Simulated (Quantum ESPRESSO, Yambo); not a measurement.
# LiTaO3 (R3c): Bethe-Salpeter spectra with Yambo, part 3 of 3

Aim: the absorption spectrum of LiTaO3 (R3c) with electron-hole interaction, and what each part of the kernel does.

Quantum ESPRESSO 7.5 and Yambo 5.3.0; LDA and many-body steps on it, plane waves. Known limits of the many-body steps: not at the basis limit; no spin-orbit coupling; bindings not settled in the k mesh.

So far. Step 9 (Finite momentum (q 3)): The lowest state lies at 5.347 eV.

## (11) Solver that the build lacks

Level of this step: Bethe-Salpeter equation on LDA with a scissors shift, plane waves, norm-conserving pseudopotentials (Yambo).

Contents of bse9.in:

```
optics
bss
bse
em1s
dipoles
rim_cut
RandQpts= 1000000
RandGvec= 1 RL
Chimod= "HARTREE"
BSKmod= "SEX"
BSEmod= "resonant"
BSSmod= "s"
BSENGexx= 30 Ry
BSENGBlk= 6 Ry
% BSEQptR
 1 | 1 |
%
% BSEBands
 31 | 39 |
%
% BEnRange
 0 | 9 | eV
%
% BDmRange
 0.1 | 0.1 | eV
%
BEnSteps= 181
% BLongDir
 1 | 0 | 0 |
%
% BndsRnXs
 1 | 106 |
%
NGsBlkXs= 6 Ry
% LongDrXs
 1 | 1 | 1 |
%
% KfnQP_E
 1.94 | 1.0 | 1.0 |
%
WRbsWF
```

Launch:

```sh
$ OMP_NUM_THREADS=2 mpirun -n 2 yambo -F bse9.in -J bse9,bse3_W -C bse9 > bse9.log
```

What it wrote:

```text
 Yambo, version 5.3.0

 [02] CORE Variables Setup
 =========================

  [... cell, symmetries and grids as in the set-up ...]

  [02.05] Energies & Occupations
  ==============================

  [X] === General ===
  [X] Electronic Temperature                        :  0.000000  0.000000 [eV K]
  [X] Bosonic    Temperature                        :  0.000000  0.000000 [eV K]
  [X] Finite Temperature mode                       : no
  [X] El. density                                   :  0.64338E+24 [cm-3]
  [X] Fermi Level                                   :  7.176938 [eV]

  [X] === Gaps and Widths ===
  [X] Conduction Band Min                           :  3.816912 [eV]
  [X] Valence Band Max                              :  0.000000 [eV]
  [X] Filled Bands                                  :   34
  [X] Empty Bands                                   :   35  189
  [X] Direct Gap                                    :  3.816912 [eV]
  [X] Direct Gap localized at k                     :  1
  [X] Indirect Gap                                  :  3.816912 [eV]
  [X] Indirect Gap between kpts                     :  1  1
  [X] Last valence band width                       :  0.296142 [eV]
  [X] 1st conduction band width                     :  1.376699 [eV]

 [03] Transferred momenta grid and indexing
 ==========================================

 IBZ Q-points                                      :  14
 BZ  Q-points                                      :   64

 K/Q-points units:
 rlu = crystal or reduced units; cc = cartesian coordinates; iku = interal k-units

 Q [ 1]         [rlu]:  0.000000  0.000000  0.000000
 Q [ 2]         [rlu]: -0.10058E-16 -0.10058E-16  0.25000
 Q [ 3]         [rlu]:  0.20117E-16  0.20117E-16 -0.50000
[...]
[K+QP] Fermi Level                                :  0.000000 [eV]

  [K+QP] === Gaps and Widths ===
  [K+QP] Conduction Band Min                        :  5.756912 [eV]
  [K+QP] Valence Band Max                           :  0.000000 [eV]
  [K+QP] Filled Bands                               :   34
  [K+QP] Empty Bands                                :   35  189
  [K+QP] Direct Gap                                 :  5.756912 [eV]
  [K+QP] Direct Gap localized at k                  :  1
  [K+QP] Indirect Gap                               :  5.756912 [eV]
  [K+QP] Indirect Gap between kpts                  :  1  1
  [K+QP] Last valence band width                    :  0.296142 [eV]
  [K+QP] 1st conduction band width                  :  1.376699 [eV]

  [coarse-grid] Minimum Bare Gap        [ev]:  3.816912
  [coarse-grid] Minimum Gap Correction  [ev]:  1.940000

  Eqp @ K [ 1]
  -66.82710 -66.82254 -41.43875 -41.43551 -33.49479 -33.49479 -33.45924 -33.38299
  -33.38299 -33.32740 -17.04632 -16.10386 -16.10386 -15.10115 -14.94341 -14.94341
  -4.770568 -4.676648 -4.676648 -4.336328 -4.336328 -4.050611 -2.321227 -2.321227
[...]
Eqp @ K [ 2]
[...]
Eqp @ K [ 3]
[...]
Eqp @ K [ 8]
[...]
Eqp @ K [ 9]
[...]
[... 37 further rows ...]
   18.72777  19.30718  19.84626  20.63315  20.90299  21.50952  22.25285  22.63390
   22.96552  23.60789  23.88731  24.80136  25.66898  26.25897  26.97690  27.95228

 [06] Dipoles
 ============

  [06.01] Setup: observables and procedures
  =========================================

  [WARNING] [r,Vnl^pseudo] included in position and velocity dipoles.

  [WARNING] In case H contains other non local terms, these are neglected

 [07] Static Dielectric Matrix
 =============================

    [08.01.05.02] Main kernel loop
    ==============================

    [08.01.05.03] Wave-Function Phases
    ==================================

    [BSE] WF phases found       :  82.80423 [o/o]

   [08.01.06] BSE solver(s) @q1
   ============================

 [11] Game Over & Game summary
```

The run ended normally, though the input holds a fault or crude settings.

The fault put into this input: solver that the build lacks.

## (12) Empty states on the mesh, 6×6×6 mesh, 73 bands

This step: Quantum ESPRESSO 7.5; DFT, LDA, plane waves, norm-conserving pseudopotentials.

Contents of pw.in:

```
&control
  calculation = 'nscf'
  prefix = 'x'
  outdir = 'o'
  pseudo_dir = 'pseudo'
/
&system
  ibrav = 0
  nat = 10
  ntyp = 3
  ecutwfc = 72.0
  nbnd = 73
  force_symmorphic = .true.
/
&electrons
  conv_thr = 1e-9
  electron_maxstep = 80
  diago_full_acc = .true.
  diago_thr_init = 5e-6
/
ATOMIC_SPECIES
  Li 6.94 Li.upf
  Ta 180.95 Ta.upf
  O 15.999 O.upf
CELL_PARAMETERS angstrom
  2.5770000000 1.4878316437 4.5943333333
  -2.5770000000 1.4878316437 4.5943333333
  -0.0000000000 -2.9756632874 4.5943333333
ATOMIC_POSITIONS crystal
  Li 0.2808000000 0.2808000000 0.2808000000
  Li 0.7808000000 0.7808000000 0.7808000000
  Ta 0.0009000000 0.0009000000 0.0009000000
  Ta 0.5009000000 0.5009000000 0.5009000000
  O 0.1192700000 0.3637000000 0.7264300000
  O 0.7264300000 0.1192700000 0.3637000000
  O 0.3637000000 0.7264300000 0.1192700000
  O 0.2264300000 0.8637000000 0.6192700000
  O 0.8637000000 0.6192700000 0.2264300000
  O 0.6192700000 0.2264300000 0.8637000000
K_POINTS automatic
  6 6 6 0 0 0
```

Launch:

```sh
$ OMP_NUM_THREADS=1 mpirun -n 4 pw.x -nk 4 -in pw.in > pw.out
```

What it wrote:

```text
[banner, memory and clock lines left out]
Program PWSCF v.7.5 starts

     Atomic positions and unit cell read from directory:
     o/x.save/

     Message from routine setup:
     using ibrav=0 with symmetry is DISCOURAGED, use correct ibrav instead

     G-vector sticks info

     bravais-lattice index     =            0
     lattice parameter (alat)  =      10.3440  a.u.
     unit-cell volume          =     713.2447 (a.u.)^3
     number of atoms/cell      =           10
     number of atomic types    =            3
     number of electrons       =        68.00
[...]
2.4064   2.5003   2.5003   2.8406   2.8406   3.1263   4.8557   4.8557
[...]
32.6397

          k = 0.0000-0.2044 0.0662 (  7339 PWs)   bands (ev):

[...]
33.0669

          k = 0.0000-0.4088 0.1324 (  7343 PWs)   bands (ev):

[...]
23.9799  24.3491  25.1444  25.5463  25.8336  26.3943  27.4920  27.5886
    28.2479  29.0505  30.1913  30.2784  31.9086  31.9696  32.3910  32.5539
    33.7234

          k = 0.0000 0.6132-0.1986 (  7372 PWs)   bands (ev):

     [... further k-points ...]

     highest occupied, lowest unoccupied level (ev):     7.1978   10.9939

     XML data file, pseudopotentials, collected wavefunctions
```

Wall time 41 s (4 MPI ranks); peak memory 0.49 GiB.

This step gave:

```
gap                                                           : 3.796 eV
k of the valence top                                          : 0.1667, 0.1667, 0.1667
k of the conduction bottom                                    : 0, 0, 0
least direct gap                                              : 3.817 eV
k points computed                                             : 40
lowest point of the top converged band, above the valence top : 25.44 eV
```

On this mesh the gap is 3.796 eV.

## (13) Conversion and set-up

This step: Yambo 5.3.0; conversion and set-up on LDA, plane waves, norm-conserving pseudopotentials.

Launch:

```sh
$ (cd o/x.save; p2y > p2y.log; mv SAVE ../..); yambo > setup.log
```

What it wrote:

```text
 Yambo, version 5.3.0

 [02] CORE Variables Setup
 =========================

  [02.01] Unit cells
  ==================

  Cell kind             :  Unknown
  Atoms in the cell     :  Li  Ta  O
  number of Li atoms    :  2
  number of Ta atoms    :  2
  number of O  atoms    :   6

  List of atomic masses
  Mass of Li    :  6.940000
  Mass of Ta    :  180.9500
  Mass of O     :  15.99900

  List of atomic coordinates    : [cc]
  Li1       : -0.12442E-16  0.13452E-15   7.3137      order 1
  Li2       :  0.25789E-15 -0.17763E-15   20.337      order 2
[...]
Q [ 1]         [rlu]:  0.000000  0.000000  0.000000
 Q [ 2]         [rlu]: -0.18607E-16 -0.18607E-16  0.16667
 Q [ 3]         [rlu]: -0.75566E-16 -0.75566E-16  0.33333
[...]
Q [ 8]         [rlu]:  0.36774E-16  0.16667     -0.33333
 Q [ 9]         [rlu]:  0.43931E-16  0.16667     -0.16667
 Q [10]         [rlu]:  0.11330E-15  0.33333      0.33333
     [... 28 further rows ...]
 Q [39]         [rlu]: -0.333333 -0.166667  0.166667
 Q [40]         [rlu]: -0.500000 -0.166667 -0.666667

  [03.01] X indexes
  =================

   [03.01.01] Sigma indexes
   ========================

 [06] Game Over & Game summary
```

## (14) k mesh (6×6×6)

This step: Bethe-Salpeter equation on LDA with a scissors shift, plane waves, norm-conserving pseudopotentials.

Contents of bse11.in:

```
optics
bss
bse
em1s
dipoles
rim_cut
RandQpts= 1000000
RandGvec= 1 RL
Chimod= "HARTREE"
BSKmod= "SEX"
BSEmod= "resonant"
BSSmod= "h"
BSENGexx= 30 Ry
BSENGBlk= 4 Ry
% BSEQptR
 1 | 1 |
%
% BSEBands
 28 | 40 |
%
% BEnRange
 0 | 9 | eV
%
% BDmRange
 0.1 | 0.1 | eV
%
BEnSteps= 181
% BLongDir
 1 | 0 | 0 |
%
% BndsRnXs
 1 | 73 |
%
NGsBlkXs= 4 Ry
% LongDrXs
 1 | 1 | 1 |
%
% KfnQP_E
 1.94 | 1.0 | 1.0 |
%
BSHayTrs= -0.02
```

Launch:

```sh
$ OMP_NUM_THREADS=2 mpirun -n 2 yambo -F bse11.in -J bse11 -C bse11 > bse11.log
```

What it wrote:

```text
 Yambo, version 5.3.0

 [02] CORE Variables Setup
 =========================

  [... cell, symmetries and grids as in the set-up ...]

  [02.05] Energies & Occupations
  ==============================

  [X] === General ===
  [X] Electronic Temperature                        :  0.000000  0.000000 [eV K]
  [X] Bosonic    Temperature                        :  0.000000  0.000000 [eV K]
  [X] Finite Temperature mode                       : no
  [X] El. density                                   :  0.64338E+24 [cm-3]
[...]
[BSE] WF phases found       :  91.95513 [o/o]

   [08.01.06] BSE solver(s) @q1
   ============================

   [08.01.07] Haydock Solver in the optics basis @q1 using the hermitian scheme
   ============================================================================

   Accuracy (requested)      : -0.020000 [o/o]

   [WARNING] [EPS_extend] Possible inaccuracy in the EPS prolungation

   [WARNING] [EPS_extend] Possible inaccuracy in the EPS prolungation

   [WARNING] [EPS_extend] Possible inaccuracy in the EPS prolungation

   [WARNING] [EPS_extend] Possible inaccuracy in the EPS prolungation
   Iterations                :   45

 [11] Game Over & Game summary
```

This step gave:

```yaml
transitions_in_the_window: 9072
direct_gap_of_the_transition_levels: 5.757 eV
```

Field along x; broadening 0.1 eV; transition window only. Limits: finite bands, cutoff and mesh; no spin-orbit coupling; exciton not shown settled in the k mesh. ε₂ against photon energy; read off at these points:

| photon energy (eV) | BSE | no electron-hole interaction |
| --- | --- | --- |
| 0.000 | 0.0131 | 0.0106 |
| 0.250 | 0.0142 | 0.0114 |
| 0.500 | 0.0155 | 0.0122 |
| 0.750 | 0.0169 | 0.0132 |
| 1.000 | 0.0186 | 0.0143 |
| 1.250 | 0.0205 | 0.0155 |
| 1.500 | 0.0227 | 0.0170 |
| 1.750 | 0.0254 | 0.0186 |
| 2.000 | 0.0285 | 0.0205 |
| 2.250 | 0.0323 | 0.0226 |
| 2.500 | 0.0369 | 0.0252 |
| 2.750 | 0.0426 | 0.0282 |
| 3.000 | 0.0499 | 0.0318 |
| 3.250 | 0.0593 | 0.0361 |
| 3.500 | 0.0717 | 0.0415 |
| 3.750 | 0.0889 | 0.0482 |
| 4.000 | 0.114 | 0.0568 |
| 4.250 | 0.151 | 0.0680 |
| 4.500 | 0.215 | 0.0831 |
| 4.750 | 0.335 | 0.105 |
| 5.000 | 0.628 | 0.137 |
| 5.250 | 1.91 | 0.189 |
| 5.500 | 7.03 | 0.291 |
| 5.700 | 11.4 | 0.503 |
| 5.750 | 10.7 | 0.602 |
| 6.000 | 6.13 | 1.55 |
| 6.250 | 5.62 | 4.60 |
| 6.500 | 5.47 | 6.03 |
| 6.750 | 4.52 | 7.24 |
| 6.850 | 4.37 | 8.06 |
| 7.000 | 3.67 | 7.61 |
| 7.250 | 3.24 | 7.46 |
| 7.500 | 2.51 | 7.26 |
| 7.750 | 2.09 | 6.67 |
| 8.000 | 1.50 | 5.86 |
| 8.250 | 1.26 | 4.90 |
| 8.500 | 1.13 | 3.01 |
| 8.750 | 1.23 | 2.05 |
| 9.000 | 1.52 | 1.46 |

The window of bands is narrower than in the first exciton run, so this row is not like for like with it.

The program warns that the window of bands cuts a degenerate level, which breaks the symmetry of states and spectrum.

## (15) The runs together

| run | mesh | transitions | broadening (eV) | direct gap (eV) | lowest state (eV) | binding (eV) | mesh cell's term (eV) | tallest peak (eV) | height |
| --- | --- | --- | --- | --- | --- | --- | --- | --- | --- |
| excitons | 4×4×4 | 6336 | 0.1 | 5.757 | 5.207 | 0.550 | 0.434 | 5.60 | 10.9 |
| triplet (no exchange term) | 4×4×4 | 3456 | 0.1 | 5.757 | 5.125 | 0.631 | 0.434 | - | - |
| beyond Tamm-Dancoff | 4×4×4 | 2304 | 0.1 | 5.757 | 5.224 | 0.533 | 0.434 | 5.80 | 9.39 |
| finite momentum (q 2) | 4×4×4 | 3072 | 0.1 | - | 5.250 | - | - | 6.15 | 6.52 |
| finite momentum (q 3) | 4×4×4 | 3072 | 0.1 | - | 5.347 | - | - | 8.05 | 3.49 |
| RPA with local fields (no direct term) | 4×4×4 | 6336 | 0.1 | 5.757 | - | - | - | 7.90 | 7.44 |
| k mesh (6×6×6) | 6×6×6 | 9072 | 0.1 | 5.757 | - | - | - | 5.70 | 11.4 |

## (16) Results

```
excitons                               : lowest state 5.207 eV (not settled in the k mesh)
triplet (no exchange term)             : lowest state 5.125 eV (not settled in the k mesh)
beyond Tamm-Dancoff                    : lowest state 5.224 eV (not settled in the k mesh)
finite momentum (q 2)                  : lowest state 5.250 eV (not settled in the k mesh)
finite momentum (q 3)                  : lowest state 5.347 eV (not settled in the k mesh)
RPA with local fields (no direct term) : tallest peak 7.9 eV
k mesh (6×6×6)                         : tallest peak 5.7 eV
```

**Reading.** On the 4×4×4 mesh the lowest exciton lies at 5.207 eV, 0.550 eV below the direct gap; one cell of the mesh carries a screened Coulomb term of 0.43 eV by a cubic estimate, rough for this lattice, so this binding is not shown settled. That state is dark or weak; the first strong one lies at 5.253 eV. Bindings below are those of the lowest state. Triplet (no exchange term), against «excitons (4×4×4)»: the lowest state moves by −0.082 eV (keys changed: BSEBands, BSENGexx, BEnRange, BEnSteps and the band window). Triplets are dark. Beyond Tamm-Dancoff, against «excitons (4×4×4)»: the lowest state moves by +0.017 eV (keys changed: BSEBands, BSEmod, BEnRange, BEnSteps and the band window). Finite momentum (q 2), against «excitons (4×4×4)»: the lowest state moves by +0.043 eV (keys changed: BSEBands, BSEQptR, BEnRange, BEnSteps and the band window). Finite momentum (q 3), against «excitons (4×4×4)»: the lowest state moves by +0.140 eV (keys changed: BSEBands, BSEQptR, BEnRange, BEnSteps and the band window). RPA with local fields (no direct term), against «excitons (4×4×4)»: the tallest peak goes from 5.60 eV to 7.90 eV (keys changed: BSKmod, BSSmod and BSHayTrs). k mesh (6×6×6), against «excitons (4×4×4)»: the tallest peak goes from 5.60 eV to 5.70 eV (keys changed: BndsRnXs, NGsBlkXs, BSEBands, BSENGBlk, BSSmod, BEnRange, BEnSteps, BSHayTrs, the mesh and the band window). Lines within a few meV of each other can be one level split by numerical noise, or distinct levels. Screening is static and electronic alone, and only transitions inside the band window count. The many-body steps are scalar-relativistic: spin-orbit coupling is not in them.

[Paths, hosts, dates, memory and timing lines, banners, echoed tables and standing remarks are left out of the program output.]

[Logs are printed without paths, hosts, clocks, repeated set-up lines and the standing remarks that a program may print on its own settings, such as how far it seeks lower states.]

[Runs of the session that timed out or met a known fault of the program may be left out.]

[Hosts, paths, dates, database ids (printed as entryN), source tags and the programs' standing remarks are cut or masked in the printed files.]
